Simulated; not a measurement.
**Charge state 0 of H_i (bond centre, by O) in SiO2 (P4_2/mnm)**

How does the lattice of SiO2 (P4_2/mnm) respond to H_i (bond centre, by O) at charge 0, and which states lie at the filling edge? The model is a cell of 96 host atoms with 1 H put in.

Method: plane-wave PAW DFT, r2SCAN; relaxation and single points of a defect supercell.

## (1) The structure

The cell holds 97 atoms: 32 Si, 64 O and 1 H. Cell: a = 9.926 Å, b = 9.926 Å, c = 11.836 Å, α = 53.4°, β = 53.4°, γ = 73.2°. It derives from SiO2 (space group P4_2/mnm). Nearest the centre at fractional (0.639, 0.736, 0.312): H97 at 0.00 Å, O81 at 0.88 Å, Si74 at 0.88 Å, O83 at 1.85 Å, O80 at 2.01 Å, O78 at 2.01 Å, O82 at 2.08 Å, Si85 at 2.08 Å.

Screening for the image-charge correction: ε∞ = (3.41, 3.41, 3.58), ε0 = (11.60, 11.60, 9.01), computed on the host (DFPT, PBEsol, on the r2SCAN cell), and a cell off the functional's own equilibrium shifts the ionic part.

The cell's shortest repeat is 9.9 Å.

The run is spin-polarised, with the moment locked to 1 μB.

## (2) Geometry, r2SCAN

Each atom starts 0.05 Å or so off its site in a random direction: a symmetric start keeps its symmetry, and would miss off-centre moves and Jahn–Teller distortions. Forces are taken at one point at (¼, ¼, ¼). The electron count is odd, so at least one spin is unpaired; this run locks the moment at 1 μB.

q0_M1.relax/input.yaml reads:

```yaml
crystal:
  lattice:
    - [0.0, 4.18479536, 2.66840475]
    - [4.18479536, 0.0, 2.66840475]
    - [4.18479536, 4.18479536, 0.0]
  atoms:
    - { symbol: Si, position: [0.0, 0.0, 0.0] }
    - { symbol: Si, position: [0.5, 0.5, 0.5] }
    - { symbol: Si, position: [0.25, 0.25, 0.25] }
    - { symbol: Si, position: [0.75, 0.75, 0.75] }
    - { symbol: O, position: [0.0, 0.0, 0.30610335] }
    - { symbol: O, position: [0.5, 0.5, 0.80610335] }
    - { symbol: O, position: [0.0, 0.0, 0.69389665] }
    - { symbol: O, position: [0.5, 0.5, 0.19389665] }
    - { symbol: O, position: [0.05610335, 0.44389665, 0.75] }
    - { symbol: O, position: [0.55610335, 0.94389665, 0.25] }
    - { symbol: O, position: [0.44389665, 0.05610335, 0.75] }
    - { symbol: O, position: [0.94389665, 0.55610335, 0.25] }
  supercell: [2, 2, 2]
  defects:
    - { interstitial: { symbol: H, position: [0.63901, 0.73599, 0.3125] } }
basis:
  ecutwfc: 500
  xc_grid: 2
hamiltonian:
  xc: r2scan
  pseudopotentials: { kind: paw, paw: { folder: soft_1 } }
kpoints:
  mp_grid: { grid: [1, 1, 1], shift: [0.25, 0.25, 0.25] }
magnetization:
  spin_polarized: true
  initial_magnetization: 1
  spin_locking: { lock_magnetization: hard }
scf:
  occupations: { method: fixed }
  max_iter: 60
output:
  forces: true
  charged_corrections: { epsilon: [3.41, 3.41, 3.58], static_epsilon: [11.6, 11.6, 9.01] }
relax:
  f_tol: 0.02
  max_steps: 80
  random_displacement: { amplitude: 0.05, seed: 5741 }
checkpoint:
  write: "../q0_M1.relax.run"
  compress: false
  write_wavefunctions: true
  write_every: 100000
```

Run with:

```sh
$ dft run input.yaml --threads 8 --pin off --max-ram 22609MiB --backend cpu --events-out ev --progress --plain --runs-dir out
```

Numbers of over 12 decimals in the logs are rounded to 6 here.

The program printed:

```text
[... repeated set-up lines and file paths are left out, and long positions are rounded to six places ...]
Warning: This run holds its total moment fixed (magnetization.spin_locking.lock_magnetization: hard) and mixes its density by anderson or broyden (scf.mixing.algorithm, typed or taken by auto). [...]
Engine: dft, aarch64-unknown-linux-gnu
Pseudopotentials: kind: paw
Pseudopotential: Si, paw, valence charge 4, recommended cutoff 500 eV (meta_gga), soft_1/Si.paw
Pseudopotential: O, paw, valence charge 6, recommended cutoff 500 eV (meta_gga), soft_1/O.paw
Pseudopotential: H, paw, valence charge 1, recommended cutoff 500 eV (meta_gga), soft_1/H.paw
Functional definition: r2SCAN
  parameter k0 = 0.174
  parameter k1 = 0.065
  parameter a1 = 4.9479
  exchange = r2scan_x(k0 = k0, k1 = k1, a1 = a1)
  correlation = r2scan_c
Crystal: 97 atoms, lattice volume = 747.688 Å³
Basis set: ecut = 500 eV, 18959 PW (Γ), exchange–correlation on 150×150×180 points (8 copies of the dense FFT grid, shifted against one another)
Bands: 354, of which v1, the nominal top of the filled ones, is band 257 counted from 1 (256 counted from 0)
Symmetry: 1 space group operations
k-points: 1
Non-local potential: Si, projectors of the file, l = 0: 2, l = 1: 2, l = 2: 1
Non-local potential: O, projectors of the file, l = 0: 2, l = 1: 2, l = 2: 1
Non-local potential: H, projectors of the file, l = 0: 2, l = 1: 1
PAW form: soft (Blöchl's): semilocal exchange-correlation on the pseudo side does not see the compensation charge
PAW frozen core: Si, regenerated for the run's functional (the file was generated under x = pbe(κ = 0.804, μ = 0.219515), c = pbe(β = 0.066725))
PAW frozen core: O, regenerated for the run's functional (the file was generated under x = pbe(κ = 0.804, μ = 0.219515), c = pbe(β = 0.066725))
PAW one-centre angular grid: Si, 302 points (default); XC on 160 Gauss nodes
PAW one-centre angular grid: O, 302 points (default); XC on 160 Gauss nodes
PAW one-centre angular grid: H, 302 points (default); XC on 160 Gauss nodes
Initial density: superposition of atomic densities (chi_scale 0.1, normalization cell, long waves kept (reshape's long-wave potential 0.09 eV rms))
Starting moments: Σ|m| = 1 μB on 97 of 97 sites
Initial wavefunctions: pseudopotential atomic-orbital guess
Functional: x = r2scan, c = r2scan; τ floored in thin density (d = 2e-4 eV/Å³)
SCF iter   1: F=—  HF=-56960.445821 eV  |F-HF|=—  |Δ(HF+E_count)|=         —  Δρ=7.60e-2 (↑7.60e-2 ↓7.47e-2)  dr2=1.38e2  dr2_τ=4.68e0  dr2_m=5.00e-1  M=1.000 μB ∫|m|=1.029 μB  β_m=1.20  ethr=3.10e-3  ⟨swp⟩=6.0  Hψ=2312  notcnv=0  defer=186
preconditioner: auto → Resta (q_TF=auto, 2.562 Å⁻¹)  ε∞=3.1  [insulator: Δε(μ)=2.031 eV  Ē_g=20.991 eV  n_scr=200 (ndim 8)  ℏωp=30.7 eV  f_vac=0.000  ε∞_Penn≈3.1]
spin=Collinear: Resta preconditioning applied to the charge; magnetization (m = ρ↑ − ρ↓) channel mixes plain (no charge-response kernel on spin).
SCF iter   2: F=—  HF=-56942.516504 eV  |F-HF|=—  |Δ(HF+E_count)|=    1.79e1  Δρ=4.11e-2 (↑4.11e-2 ↓4.10e-2)  dr2=4.13e1  dr2_τ=4.49e-1  dr2_m=7.30e-3  M=1.000 μB ∫|m|=1.109 μB  β_m=1.20  ethr=3.10e-3  ⟨swp⟩=4.0  Hψ=1275  notcnv=0  defer=185  κ⁻¹=1.0e0(r=1)
SCF iter   3: F=—  HF=-56940.925336 eV  |F-HF|=—  |Δ(HF+E_count)|=    1.59e0  Δρ=1.94e-2 (↑1.91e-2 ↓1.94e-2)  dr2=4.80e0  dr2_τ=9.91e-2  dr2_m=1.05e-2  M=1.000 μB ∫|m|=1.092 μB  β_m=1.20  ethr=3.10e-3  ⟨swp⟩=3.5  Hψ=1235  notcnv=0  defer=190  κ⁻¹=6.2e-2(r=2)
SCF iter   4: F=—  HF=-56941.777542 eV  |F-HF|=—  |Δ(HF+E_count)|=   8.52e-1  Δρ=1.23e-2 (↑1.22e-2 ↓1.23e-2)  dr2=1.49e0  dr2_τ=4.54e-2  dr2_m=1.87e-3  M=1.000 μB ∫|m|=1.083 μB  β_m=1.20  ethr=9.36e-4  ⟨swp⟩=2.5  Hψ=1147  notcnv=0  defer=190  κ⁻¹=6.9e-3(r=3)
SCF iter   5: F=—  HF=-56942.093426 eV  |F-HF|=—  |Δ(HF+E_count)|=   3.16e-1  Δρ=1.93e-3 (↑1.57e-3 ↓1.93e-3)  dr2=4.31e-2  dr2_τ=1.42e-3  dr2_m=3.72e-3  M=1.000 μB ∫|m|=1.082 μB  β_m=1.20  ethr=2.91e-4  ⟨swp⟩=3.0  Hψ=1050  notcnv=0  defer=191  κ⁻¹=5.1e-4(r=4)
SCF iter   6: F=—  HF=-56942.109802 eV  |F-HF|=—  |Δ(HF+E_count)|=   1.64e-2  Δρ=8.28e-4 (↑7.81e-4 ↓8.28e-4)  dr2=1.01e-2  dr2_τ=3.52e-4  dr2_m=1.29e-4  M=1.000 μB ∫|m|=1.081 μB  β_m=1.20  ethr=8.40e-6  ⟨swp⟩=3.5  Hψ=1148  notcnv=0  defer=191  κ⁻¹=2.2e-4(r=5)
SCF iter   7: F=—  HF=-56942.110956 eV  |F-HF|=—  |Δ(HF+E_count)|=   1.15e-3  Δρ=4.38e-4 (↑4.38e-4 ↓4.11e-4)  dr2=2.43e-3  dr2_τ=1.03e-4  dr2_m=1.62e-5  M=1.000 μB ∫|m|=1.080 μB  β_m=1.20  ethr=1.97e-6  ⟨swp⟩=3.0  Hψ=1047  notcnv=0  defer=191  κ⁻¹=2.5e-5(r=6)
SCF iter   8: F=—  HF=-56942.111852 eV  |F-HF|=—  |Δ(HF+E_count)|=   8.96e-4  Δρ=1.49e-4 (↑1.47e-4 ↓1.49e-4)  dr2=3.23e-4  dr2_τ=1.19e-5  dr2_m=2.63e-6  M=1.000 μB ∫|m|=1.080 μB  β_m=1.20  ethr=4.74e-7  ⟨swp⟩=2.5  Hψ=1133  notcnv=0  defer=191  κ⁻¹=1.9e-6(r=7)
SCF iter   9: F=—  HF=-56942.111944 eV  |F-HF|=—  |Δ(HF+E_count)|=   9.20e-5  Δρ=6.31e-5 (↑6.31e-5 ↓6.31e-5)  dr2=7.35e-5  dr2_τ=1.66e-6  dr2_m=6.53e-7  M=1.000 μB ∫|m|=1.080 μB  β_m=1.20  ethr=6.30e-8  ⟨swp⟩=2.5  Hψ=1039  notcnv=0  defer=191  κ⁻¹=6.7e-7(r=8)
SCF iter  10: F=-56942.111960 eV  HF=-56942.111962 eV  |F-HF|=2.36e-6  |Δ(HF+E_count)|=   1.74e-5  Δρ=1.88e-5 (↑1.88e-5 ↓1.69e-5)  dr2=5.33e-6  dr2_τ=1.22e-7  dr2_m=1.18e-7  M=1.000 μB ∫|m|=1.080 μB  ethr=1.95e-9  ⟨swp⟩=2.5  Hψ=2263  notcnv=0
SCF 1 converged in 10 iterations: F = -56942.111960 eV  dr2 = 5.33e-6
  greatest PAW one-centre occupation: 0.909 electrons in one spin orbital (limit 2), on the O atom at site 80 (counted from 0), in its partial waves of l = 0
relax step   1: F+E_penalty+E_count = -56942.11195956 eV  Δ(F+E_penalty+E_count) = +0.000e0 eV  max|allowed force component| = 4.388e1 eV/Å  Δτ_max = 0.0000 Å  (10 SCF iters, dr2 threshold 1.00e-5 eV, accepted)
[... the SCF cycles and remarks between the steps are left out from here to the last step ...]
relax step   2: F+E_penalty+E_count = -56953.48071922 eV  Δ(F+E_penalty+E_count) = -1.137e1 eV  max|allowed force component| = 1.801e1 eV/Å  Δτ_max = 0.1635 Å  (8 SCF iters, dr2 threshold 1.00e-4 eV, accepted)
relax step   3: F+E_penalty+E_count = -56958.51084846 eV  Δ(F+E_penalty+E_count) = -5.030e0 eV  max|allowed force component| = 4.365e0 eV/Å  Δτ_max = 0.1959 Å  (8 SCF iters, dr2 threshold 1.00e-4 eV, accepted)
relax step   4: F+E_penalty+E_count = -56959.52346326 eV  Δ(F+E_penalty+E_count) = -1.013e0 eV  max|allowed force component| = 1.311e0 eV/Å  Δτ_max = 0.2000 Å  (7 SCF iters, dr2 threshold 1.00e-4 eV, accepted)
[...]
relax step   8: F+E_penalty+E_count = -56959.71699456 eV  Δ(F+E_penalty+E_count) = +9.588e-4 eV  max|allowed force component| = 3.061e-1 eV/Å  Δτ_max = 0.1964 Å  (8 SCF iters, dr2 threshold 2.84e-6 eV, rejected (line search))
relax step   9: F+E_penalty+E_count = -56959.72724189 eV  Δ(F+E_penalty+E_count) = -9.289e-3 eV  max|allowed force component| = 9.302e-2 eV/Å  Δτ_max = 0.0982 Å  (9 SCF iters, accepted)
relax step  10: F+E_penalty+E_count = -56959.72860922 eV  Δ(F+E_penalty+E_count) = -1.367e-3 eV  max|allowed force component| = 6.820e-2 eV/Å  Δτ_max = 0.0398 Å  (7 SCF iters, dr2 threshold 1.82e-6 eV, accepted)
relax step  11: F+E_penalty+E_count = -56959.72917786 eV  Δ(F+E_penalty+E_count) = -5.686e-4 eV  max|allowed force component| = 2.064e-2 eV/Å  Δτ_max = 0.0116 Å  (6 SCF iters, dr2 threshold 9.81e-7 eV, accepted)
SCF iter   1: F=—  HF=-56959.728411 eV  |F-HF|=—  |Δ(HF+E_count)|=         —  Δρ=1.45e-4 (↑1.45e-4 ↓7.38e-5)  dr2=1.34e-4  dr2_τ=1.26e-4  dr2_m=3.72e-5  M=1.000 μB ∫|m|=1.104 μB  β_m=1.20  ethr=2.63e-7  ⟨swp⟩=5.5  Hψ=1386  notcnv=0  defer=191
SCF iter   2: F=—  HF=-56959.728502 eV  |F-HF|=—  |Δ(HF+E_count)|=   9.01e-5  Δρ=7.38e-5 (↑7.38e-5 ↓6.38e-5)  dr2=8.23e-5  dr2_τ=6.14e-7  dr2_m=8.16e-7  M=1.000 μB ∫|m|=1.104 μB  β_m=1.20  ethr=2.62e-8  ⟨swp⟩=3.0  Hψ=1212  notcnv=0  defer=183  κ⁻¹=1.0e0(r=1)
SCF iter   3: F=—  HF=-56959.729205 eV  |F-HF|=—  |Δ(HF+E_count)|=   7.03e-4  Δρ=4.67e-5 (↑4.45e-5 ↓4.67e-5)  dr2=3.70e-5  dr2_τ=2.58e-7  dr2_m=5.56e-8  M=1.000 μB ∫|m|=1.104 μB  β_m=1.20  ethr=1.60e-8  ⟨swp⟩=2.0  Hψ=668  notcnv=0  defer=182  κ⁻¹=5.9e-2(r=2)
SCF iter   4: F=—  HF=-56959.729212 eV  |F-HF|=—  |Δ(HF+E_count)|=   6.97e-6  Δρ=1.15e-5 (↑8.62e-6 ↓1.15e-5)  dr2=1.21e-6  dr2_τ=2.51e-8  dr2_m=1.99e-7  M=1.000 μB ∫|m|=1.104 μB  β_m=1.20  ethr=7.21e-9  ⟨swp⟩=2.5  Hψ=985  notcnv=0  defer=182  κ⁻¹=6.0e-3(r=3)
SCF iter   5: F=—  HF=-56959.729213 eV  |F-HF|=—  |Δ(HF+E_count)|=   1.35e-6  Δρ=5.13e-6 (↑4.91e-6 ↓5.13e-6)  dr2=4.26e-7  dr2_τ=7.58e-9  dr2_m=4.08e-9  M=1.000 μB ∫|m|=1.104 μB  β_m=1.20  ethr=2.36e-10  ⟨swp⟩=3.5  Hψ=1232  notcnv=0  defer=182  κ⁻¹=1.6e-3(r=4)
SCF iter   6: F=—  HF=-56959.729213 eV  |F-HF|=—  |Δ(HF+E_count)|=   7.98e-8  Δρ=2.69e-6 (↑2.69e-6 ↓2.62e-6)  dr2=1.16e-7  dr2_τ=2.36e-9  dr2_m=2.44e-9  M=1.000 μB ∫|m|=1.104 μB  β_m=1.20  ethr=8.30e-11  ⟨swp⟩=2.5  Hψ=911  notcnv=0  defer=182  κ⁻¹=4.2e-4(r=5)
SCF iter   7: F=-56959.729214 eV  HF=-56959.729214 eV  |F-HF|=5.83e-9  |Δ(HF+E_count)|=   5.25e-8  Δρ=8.94e-7 (↑8.78e-7 ↓8.94e-7)  dr2=1.18e-8  dr2_τ=3.16e-10  dr2_m=1.18e-10  M=1.000 μB ∫|m|=1.104 μB  ethr=1.95e-11  ⟨swp⟩=4.0  Hψ=1618  notcnv=0
SCF 12 converged in 7 iterations: F = -56959.729214 eV  dr2 = 1.18e-8
relax step  12: F+E_penalty+E_count = -56959.72921351 eV  Δ(F+E_penalty+E_count) = -3.565e-5 eV  max|allowed force component| = 1.788e-2 eV/Å  Δτ_max = 0.0068 Å  (7 SCF iters, accepted)
NSCF: frozen V_eff on 1 k-points
the band table was solved once a step of the walk had ended and its energy, with any forces and stress, was formed, with the checks that follow a solve (3580 applications of the Hamiltonian). They found nothing against the state; [...]
iter 1 solved again at ethr=2.31e-12 eV; its pass at ethr=3.10e-3 eV (dr2=1.19e-8 eV) is discarded
SCF iter   1: F=—  HF=-56959.729214 eV  |F-HF|=—  |Δ(HF+E_count)|=         —  Δρ=8.94e-7 (↑8.79e-7 ↓8.94e-7)  dr2=1.18e-8  dr2_τ=3.16e-10  dr2_m=1.16e-10  M=1.000 μB ∫|m|=1.104 μB  β_m=1.20  ethr=2.31e-12  ⟨swp⟩=2.5  Hψ=2485  notcnv=0
SCF iter   2: F=-56959.729214 eV  HF=-56959.729214 eV  |F-HF|=3.85e-9  |Δ(HF+E_count)|=   3.86e-9  Δρ=6.12e-7 (↑6.09e-7 ↓6.12e-7)  dr2=5.77e-9  dr2_τ=1.43e-10  dr2_m=4.47e-12  M=1.000 μB ∫|m|=1.104 μB  ethr=2.31e-12  ⟨swp⟩=2.5  Hψ=1222  notcnv=0
SCF 13 converged in 2 iterations: F = -56959.729214 eV  dr2 = 5.77e-9
NSCF: frozen V_eff on 1 k-points
the band table was solved once a step of the walk had ended and its energy, with any forces and stress, was formed, with the checks that follow a solve (2288 applications of the Hamiltonian). They found nothing against the state; [...]
SCF converged after 2 iterations
Stability not checked: this state was not tested for a lower state beside it, because the mixer in use, unlike msr1, does not test its closes by its own steps (another_mixer; see scf.mixing.algorithm and scf.lower_state_search)
Magnetization: 1.0000 μB (257.0000 up, 256.0000 down)
Absolute magnetization: 1.1060 μB (∫|ρ↑−ρ↓|, with the PAW one-centre terms)
Spin contamination: 0.0034 ħ² per cell (⟨S²⟩ above its minimum at these occupations)
Per-site moments (μB) at R_I (Å): [(0.00174491, 0.702227), (6.9546724202515e-6, 0.721066), (-8.632646623967385e-6, 0.719604), [... 94 left out ...]
Free energy (F): -56959.729214 eV
Harris-Foulkes:  -56959.729214 eV  (|F-HF|=3.85e-9)
Internal energy: -56959.729214 eV  (E = F + TS)
E sigma→0 (E₀):  -56959.729214 eV
Fermi energy:    12.698050 (↑ 12.698050, ↓ 10.004055) eV
--- Per-component energies (eV) ---
  E_band       = 674.742965
  E_kinetic    = 12725.500942
  E_local      = -19387.545321  (includes V_loc(G=0)·N_el)
  E_nonlocal   = 3931.973079
  E_hartree    = 7153.942880
  E_xc         = -6365.702981
  E_vxc        = -8374.989702  (∫ρ·V_xc dr)
  E_paw        = -27201.980626  (= ΣΔE_a)
  E_vpaw       = -3026.085472  (= ΣTr[D̂ρ^β])
  E_aug_tail   = 0.019926  (compensation charges beyond the density's cutoff)
  E_vtau       = 497.983576  (kinetic-family band-sum trace: ∫τ·v_τ [+ j·A + Jᵃ·Aᵃ] dr)
  E_ewald      = -27811.447021
  E_core_change = -4.490091  (= ΣΔE_core)
  E_smearing   = -0.000000  (= −TS)
  E_closure    = -0.000000  (closes the sum)
  Σ components = -56959.729214   (vs F -56959.729214, Δ=0.00e0)
--- Forces (eV/Å), atoms counted from 1 ---
  atom   1  Si    -0.00195580     0.00052606     0.00569494
  atom   2  Si    -0.00202815     0.00121193    -0.00317035
  [... 25 atoms left out ...]
  atom  28  Si     0.00012719    -0.00014133     0.00546059
  [... 45 atoms left out ...]
  atom  74  Si     0.00761202    -0.00383966    -0.01785072
  [... 3 atoms left out ...]
  atom  78  O     -0.00636348    -0.00487232    -0.00145838
  [... 1 atom left out ...]
  atom  80  O     -0.00226130     0.00019073     0.00073845
  atom  81  O     -0.00832383     0.01236078     0.00081591
  atom  82  O      0.00036641    -0.00076841    -0.00186370
  atom  83  O      0.00077808     0.00057697     0.00433633
  atom  84  O     -0.00060926     0.00022811    -0.00242695
  atom  85  Si    -0.00254729     0.00138266     0.00783511
  [... 11 atoms left out ...]
  atom  97  H     -0.00544781     0.00012152     0.00236100
  max |Σ_I F_I| component: 3.72e-3 eV/Å
--- Band table (eV) ---
  k-point 0 ↑: bands = ["-13.3549", "-12.6586", "-12.4448", "-12.4084", [... 346 left out ...] "23.9658", "24.0038", "24.0437", "24.0607"]
  k-point 0 ↓: bands = ["-13.3428", "-12.6473", "-12.4396", "-12.3945", [... 346 left out ...] "23.9745", "24.0206", "24.0611", "24.0856"]
--- Relaxed structure (12 steps of the walk, 11 accepted, 0 SCFs on fresh bases) ---
  F+E_penalty+E_count = -56959.72921351 eV   max|allowed force component| = 1.788e-2 eV/Å
  atoms:
    - { symbol: Si, position: [0.005892, 0.006420, -0.006308] }
    - { symbol: Si, position: [0.250384, 0.250704, 0.248537] }
    [... 25 atoms left out ...]
    - { symbol: Si, position: [0.362163, 0.877023, 0.377710] }
    [... 45 atoms left out ...]
    - { symbol: Si, position: [0.776845, 0.750409, 0.233093] }
    [... 3 atoms left out ...]
    - { symbol: O, position: [0.760920, 0.746998, 0.403284] }
    [... 1 atom left out ...]
    - { symbol: O, position: [0.752223, 0.750936, 0.095783] }
    - { symbol: O, position: [0.478418, 0.707216, 0.397057] }
    - { symbol: O, position: [0.791199, 0.979590, 0.112542] }
    - { symbol: O, position: [0.720025, 0.532593, 0.372439] }
    - { symbol: O, position: [0.985434, 0.781231, 0.115709] }
    - { symbol: Si, position: [0.495161, 0.498862, 0.501372] }
    [... 11 atoms left out ...]
    - { symbol: H, position: [0.605601, 0.783556, 0.341800] }
```

Wall time 5.3 min (8 threads of Arm Neoverse V2, shared host); peak memory 4.3 GiB.

The steps of the relaxation:

```
step  energy less that of the first step (eV)  largest force component (eV/Å)
   1                                   0.0000                         43.8778
   2                                 -11.3688                         18.0134
   3                                 -16.3989                          4.3649
   4                                 -17.4115                          1.3106
   5                                 -17.5577                          0.6747
   6                                 -17.6010                          0.1774
   7                                 -17.6060                          0.2025
   8                                 -17.6050                          0.3061
   9                                 -17.6153                          0.0930
  10                                 -17.6166                          0.0682
  11                                 -17.6172                          0.0206
  12                                 -17.6173                          0.0179
```

Relaxation step 8 was tried and not accepted.

The atoms that moved most (Å, from the sites as typed, ahead of the random displacement, the mean shift of all atoms taken out):

```
atom      dx      dy      dz  length
 H97   0.642  -0.028   0.073   0.647
 O81   0.060  -0.224  -0.346   0.417
Si74  -0.139   0.090   0.143   0.219
 O30   0.068  -0.104  -0.060   0.138
 O82  -0.041   0.012   0.109   0.117
 O78  -0.024   0.100   0.040   0.110
 O84  -0.052   0.041   0.087   0.109
Si28   0.039  -0.078  -0.060   0.106
```

The largest force component ends at 0.0179 eV/Å, within the tolerance of 0.02 eV/Å. The energy fell by 17.62 eV, counted from the randomly displaced start.

Neighbours of H97 at the end:

```
atom  distance (Å)
 O81         1.254
Si74         1.492
 O78         1.933
 O55         2.073
 O82         2.088
Si28         2.198
 O83         2.325
Si85         2.390
```

(Part 1 of 2 ends here.)

[Logs are printed without paths, hosts, clocks, repeated set-up lines and the standing remarks that a program may print on its own settings, such as how far it seeks lower states.]

[Hosts, paths, dates, database ids (printed as entryN), source tags and the programs' standing remarks are cut or masked in the printed files.]

[A defect's name tells the site on which it was built; relaxed atoms can leave that site.]

[For some hosts the program warned that the k-mesh of the response run may be too coarse for force constants and the static dielectric constant; such warnings are not shown here.]
